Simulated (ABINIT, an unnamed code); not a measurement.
## A GW chain in ABINIT: K2Te (Fm-3m)

How does a plane-wave GW calculation on K2Te (Fm-3m) run from the first input to the gap?

Calculated with ABINIT 10.8.3; LDA and many-body steps on it, plane waves.

The database entry behind the starting cell differs from later determinations by our own check (0.1 to 0.3 % short, probably kX units), so it need not match the best structure at ambient conditions.

**1. Starting point**

It takes space group Fm-3m (No. 225, cubic). Conventional cell: a = 8.152 Å, b = 8.152 Å, c = 8.152 Å, α = 90.00°, β = 90.00°, γ = 90.00°. K has 4 Te at 3.53 Å nearest. Nearest to Te lie 8 K at 3.53 Å. Farther neighbours and most contacts between anions are not listed.

As a file:

```cif
data_structure
_symmetry_space_group_name_H-M 'Fm-3m'
_symmetry_Int_Tables_number 225
_cell_length_a 8.1520
_cell_length_b 8.1520
_cell_length_c 8.1520
_cell_angle_alpha 90.000
_cell_angle_beta 90.000
_cell_angle_gamma 90.000
_cell_volume 541.74
loop_
_atom_site_label
_atom_site_type_symbol
_atom_site_symmetry_multiplicity
_atom_site_Wyckoff_symbol
_atom_site_fract_x
_atom_site_fract_y
_atom_site_fract_z
_atom_site_occupancy
K1 K 8 c 0.25000 0.75000 0.75000 1
Te1 Te 4 a 0.00000 0.00000 0.00000 1
```

The cell and positions come from the Crystallography Open Database and are kept as given unless a step says otherwise. Spin-orbit coupling is left out unless a step names it.

**2. Ground state**

This step: ABINIT 10.8.3; DFT, LDA, plane waves, norm-conserving pseudopotentials.

The ground-state density comes first.

run.abi reads:

```
acell 3*1.0 Angstrom
rprim 
  0.000000000000 4.076000000000 4.076000000000
  4.076000000000 0.000000000000 4.076000000000
  4.076000000000 4.076000000000 0.000000000000
ntypat 2
znucl 19 52
natom 3
typat 1 1 2
xred 
  0.250000000000 0.250000000000 0.250000000000
  0.750000000000 0.750000000000 0.750000000000
  0.000000000000 0.000000000000 0.000000000000
pp_dirpath "pseudos"
pseudos "K.upf, Te.upf"
ecut 34
ngkpt 4 4 4
nshiftk 1
shiftk 0 0 0
kptopt 1
chksymbreak 0
nband 22
occopt 1
tolvrs 1e-10
nstep 60
prtwf 0
optforces 0
optstress 0
indata_prefix "in"
outdata_prefix "out"
tmpdata_prefix "tmp"
```

Run with:

```console
$ OMP_NUM_THREADS=1 mpirun -n 4 abinit run.abi > log
```

Numbers of over 12 decimals in the logs are rounded to 6 here.

The program printed:

```text
.Version 10.8.3 of ABINIT. v10.8.2 released Aug 2026.

 Symmetries : space group Fm -3 m (#225); Bravais cF (face-center cubic)
================================================================================
 Values of the parameters that define the memory need of the present run
     intxc =       0    ionmov =       0      iscf =       7    lmnmax =       6
     lnmax =       6     mgfft =      60  mpssoang =       3    mqgrid =    3001
     natom =       3  nloc_mem =       1    nspden =       1   nspinor =       1
    nsppol =       1      nsym =      48    n1xccc =    2501    ntypat =       2
    occopt =       1   xclevel =       1
-    mband =          22        mffmem =           1         mkmem =           2
       mpw =        8681          nfft =      216000          nkpt =           8
================================================================================
  Rough estimation (10% accuracy) of disk space for files :
================================================================================

--------------------------------------------------------------------------------
------------- Echo of variables that govern the present computation ------------
--------------------------------------------------------------------------------
 -outvars: echo values of preprocessed input variables --------
            acell      1.8897261259E+00  1.8897261259E+00  1.8897261259E+00 Bohr

      chksymbreak           0
             ecut      3.40000000E+01 Hartree
-          fftalg         312

              ixc       -1012
              kpt      0.00000000E+00  0.00000000E+00  0.00000000E+00
                       2.50000000E-01  0.00000000E+00  0.00000000E+00
                       5.00000000E-01  0.00000000E+00  0.00000000E+00
                       2.50000000E-01  2.50000000E-01  0.00000000E+00
                       5.00000000E-01  2.50000000E-01  0.00000000E+00
                      -2.50000000E-01  2.50000000E-01  0.00000000E+00
                       5.00000000E-01  5.00000000E-01  0.00000000E+00
                      -2.50000000E-01  5.00000000E-01  2.50000000E-01
         kptrlatt        4    0    0      0    4    0      0    0    4
          kptrlen      4.35720539E+01
P           mkmem           2
            natom           3
            nband          22
            ngfft          60      60      60
             nkpt           8
            nstep          60
             nsym          48
           ntypat           2
              occ      2.000000  2.000000  2.000000  2.000000  2.000000  2.000000
                       2.000000  2.000000  2.000000  2.000000  2.000000  2.000000
                       2.000000  2.000000  2.000000  2.000000  2.000000  0.000000
                       0.000000  0.000000  0.000000  0.000000
        optforces           0
        optstress           0
            prtwf           0
            rprim      0.0000000000E+00  4.0760000000E+00  4.0760000000E+00
                       4.0760000000E+00  0.0000000000E+00  4.0760000000E+00
                       4.0760000000E+00  4.0760000000E+00  0.0000000000E+00
          spgroup         225

           tolvrs      1.00000000E-10

             xred      2.5000000000E-01  2.5000000000E-01  2.5000000000E-01
                       7.5000000000E-01  7.5000000000E-01  7.5000000000E-01
[...]
znucl       19.00000   52.00000

================================================================================

 chkinp: Checking input parameters for consistency.

================================================================================
== DATASET  1 ==================================================================
-   mpi_nproc: 4, omp_nthreads: 1 (-1 if OMP is not activated)

--- !DatasetInfo
iteration_state: {dtset: 1, }
dimensions: {natom: 3, nkpt: 8, mband: 22, nsppol: 1, nspinor: 1, nspden: 1, mpw: 8681, }
cutoff_energies: {ecut:  34.0, pawecutdg:  -1.0, }
electrons: {nelect:   3.40000000E+01, charge:   0.00000000E+00, occopt:   1.00000000E+00, tsmear:   1.00000000E-02, }

 Real(R)+Recip(G) space primitive vectors, cartesian coordinates (Bohr,Bohr^-1):
 R(1)=  0.0000000  7.7025237  7.7025237  G(1)= -0.0649138  0.0649138  0.0649138
 R(2)=  7.7025237  0.0000000  7.7025237  G(2)=  0.0649138 -0.0649138  0.0649138
 R(3)=  7.7025237  7.7025237  0.0000000  G(3)=  0.0649138  0.0649138 -0.0649138
 Unit cell volume ucvol=  9.1396407E+02 bohr^3
 Angles (23,13,12)=  6.00000000E+01  6.00000000E+01  6.00000000E+01 degrees

 getcut: wavevector=  0.0000  0.0000  0.0000  ngfft=  60  60  60
         ecut(hartree)=     34.000   => boxcut(ratio)=   2.09845

--- Pseudopotential description ------------------------------------------------
- K Generated using ONCVPSP code by D. R. Hamann
- 19.00000   9.00000  180309                  znucl, zion, pspdat
12 -1012 2 -1 2170                            pspcod,pspxc,lmax,lloc,mmax
     nproj     2     2     2
  pspatm : epsatm=    8.21740868
         --- l  ekb(1:nproj) -->
[...]
pspatm: atomic psp has been read  and splines computed

- Te Generated using ONCVPSP code by D. R. Hamann
- 52.00000  16.00000  180309                  znucl, zion, pspdat
12 -1012 2 -1 1278                            pspcod,pspxc,lmax,lloc,mmax
     nproj     2     2     2
  pspatm : epsatm=   36.15519577
         --- l  ekb(1:nproj) -->
[...]
pspatm: atomic psp has been read  and splines computed

   1.78806045E+03                                ecore*ucvol(ha*bohr**3)
--------------------------------------------------------------------------------

_setup2: Arith. and geom. avg. npw (full set) are    8659.641    8659.626

================================================================================

--- !BeginCycle
iteration_state: {dtset: 1, }
solver: {iscf: 7, nstep: 60, nline: 4, wfoptalg: 0, }
tolerances: {tolvrs: 1.00E-10, }

     iter   Etot(hartree)      deltaE(h)  residm     vres2
 ETOT  1  -164.11672064470    -1.641E+02 8.113E-01 3.409E+02
 ETOT  2  -164.58425853035    -4.675E-01 3.423E-03 1.896E+01
 ETOT  3  -164.58629324566    -2.035E-03 8.073E-04 1.463E+00
 ETOT  4  -164.58640756380    -1.143E-04 1.308E-03 2.232E-01
 ETOT  5  -164.58641268435    -5.121E-06 3.488E-04 4.250E-02
 ETOT  6  -164.58641338629    -7.019E-07 4.808E-04 2.081E-03
 ETOT  7  -164.58641341125    -2.496E-08 2.166E-04 1.327E-04
 ETOT  8  -164.58641341638    -5.136E-09 2.313E-04 2.898E-06
 ETOT  9  -164.58641341668    -2.982E-10 1.052E-04 2.376E-08
 ETOT 10  -164.58641341668     8.015E-12 1.029E-04 3.241E-10
 ETOT 11  -164.58641341668    -3.979E-13 3.514E-05 1.114E-11

 At SCF step   11       vres2   =  1.11E-11 < tolvrs=  1.00E-10 =>converged.

--- !ResultsGS
iteration_state: {dtset: 1, }
comment   : Summary of ground state results
lattice_vectors:
- [  0.0000000,   7.7025237,   7.7025237, ]
- [  7.7025237,   0.0000000,   7.7025237, ]
- [  7.7025237,   7.7025237,   0.0000000, ]
lattice_lengths: [  10.89301,   10.89301,   10.89301, ]
lattice_angles: [ 60.000,  60.000,  60.000, ] # degrees, (23, 13, 12)
lattice_volume:   9.1396407E+02
convergence: {deltae: -3.979E-13, res2:  1.114E-11, residm:  3.514E-05, diffor:  0.000E+00, }
etotal    :  -1.64586413E+02
entropy   :   0.00000000E+00
fermie    :   3.09323110E-02
cartesian_stress_tensor: null
pressure_GPa: null
xred      :
- [  2.5000E-01,   2.5000E-01,   2.5000E-01,  K]
- [  7.5000E-01,   7.5000E-01,   7.5000E-01,  K]
- [  0.0000E+00,   0.0000E+00,   0.0000E+00, Te]
cartesian_forces: null
force_length_stats: {min: null, max: null, mean: null, }

 Integrated electronic density in atomic spheres:
 ------------------------------------------------
 Atom  Sphere_radius  Integrated_density
[...]
2        2.00000          6.91130337
    3        2.00000         11.98307513
================================================================================

 ----iterations are completed or convergence reached----

 Mean square residual over all n,k,spin=   64.286E-08; max=  35.137E-06
 reduced coordinates (array xred) for    3 atoms
       0.250000000000      0.250000000000      0.250000000000
       0.750000000000      0.750000000000      0.750000000000
       0.000000000000      0.000000000000      0.000000000000
 rms dE/dt=  0.0000E+00; max dE/dt=  0.0000E+00; dE/dt below (all hartree)
    1       0.000000000000      0.000000000000      0.000000000000
    2       0.000000000000      0.000000000000      0.000000000000
    3       0.000000000000      0.000000000000      0.000000000000

 cartesian coordinates (angstrom) at end:
    1      2.038000     2.038000     2.038000
    2      6.114000     6.114000     6.114000
    3      0.000000     0.000000     0.000000
 length scales=  1.889726125908  1.889726125908  1.889726125908 bohr
              =  1.000000000000  1.000000000000  1.000000000000 angstroms
 prteigrs : about to open file out_EIG
 Fermi (or HOMO) energy (hartree) =   0.03093   Average Vxc (hartree)=  -0.27442
 Eigenvalues (hartree) for nkpt=   8  k points:
 kpt#   1, nband= 22, wtk=  0.01563, kpt=  0.0000  0.0000  0.0000 (reduced coord)
  -1.22532   -1.22532   -1.22532   -1.22516   -1.22516   -1.04246   -1.04142   -0.44508
  -0.44508   -0.44508   -0.44091   -0.44091   -0.44091   -0.28659    0.02878    0.02878
   0.02878    0.10301    0.20930    0.20930    0.26582    0.26582
 prteigrs : prtvol=0 or 1, do not print more k-points.

--- !EnergyTerms
iteration_state     : {dtset: 1, }
comment             : Components of total free energy in Hartree
kinetic             :  7.72370245775248E+01
hartree             :  5.15231313974720E+01
xc                  : -3.67038876266341E+01
Ewald energy        : -8.29249053996196E+01
psp_core            :  1.95637936117365E+00
local_psp           : -1.55443495450129E+02
non_local_psp       : -2.02306602764636E+01
total_energy        : -1.64586413416676E+02
total_energy_eV     : -4.47862446632187E+03
band_energy         : -2.21767066118968E+01

== END DATASET(S) ==============================================================
================================================================================

 -outvars: echo values of variables after computation  --------
           etotal     -1.6458641342E+02
            nband          22
             nkpt           8
          spgroup         225
 [... the other variables as echoed above ...]

 Calculation completed.
```

The job ended after 33 s (4 MPI ranks of Arm Neoverse N1, shared host; peak memory 0.45 GiB).

This step gave:

| Quantity | Value |
| --- | --- |
| total energy | -4478.6245 eV |
| gap | 1.961 eV |
| k of the valence top | 0.5, 0, 0 |
| k of the conduction bottom | 0, 0, 0 |
| least direct gap | 2.020 eV |

The gap is indirect, with the least direct gap 0.06 eV higher.

(Part 1 of 3 ends here.)

[Paths, hosts, dates, memory and timing lines, banners, echoed tables and standing remarks are left out of the program output.]

[Logs are printed without paths, hosts, clocks, repeated set-up lines and the standing remarks that a program may print on its own settings, such as how far it seeks lower states.]

[Runs of the session that timed out or met a known fault of the program may be left out.]

[Hosts, paths, dates, database ids (printed as entryN), source tags and the programs' standing remarks are cut or masked in the printed files.]

[G0W0 gaps are taken among the corrected bands and points alone; a level outside them can change the order at an edge.]

[Where the unnamed code stands beside ABINIT at settings called matched, ABINIT's density can come from a denser mesh and the files from another edition; pairs whose starting gaps differed by over 0.03 eV were left out, so agreement reads better than it is.]
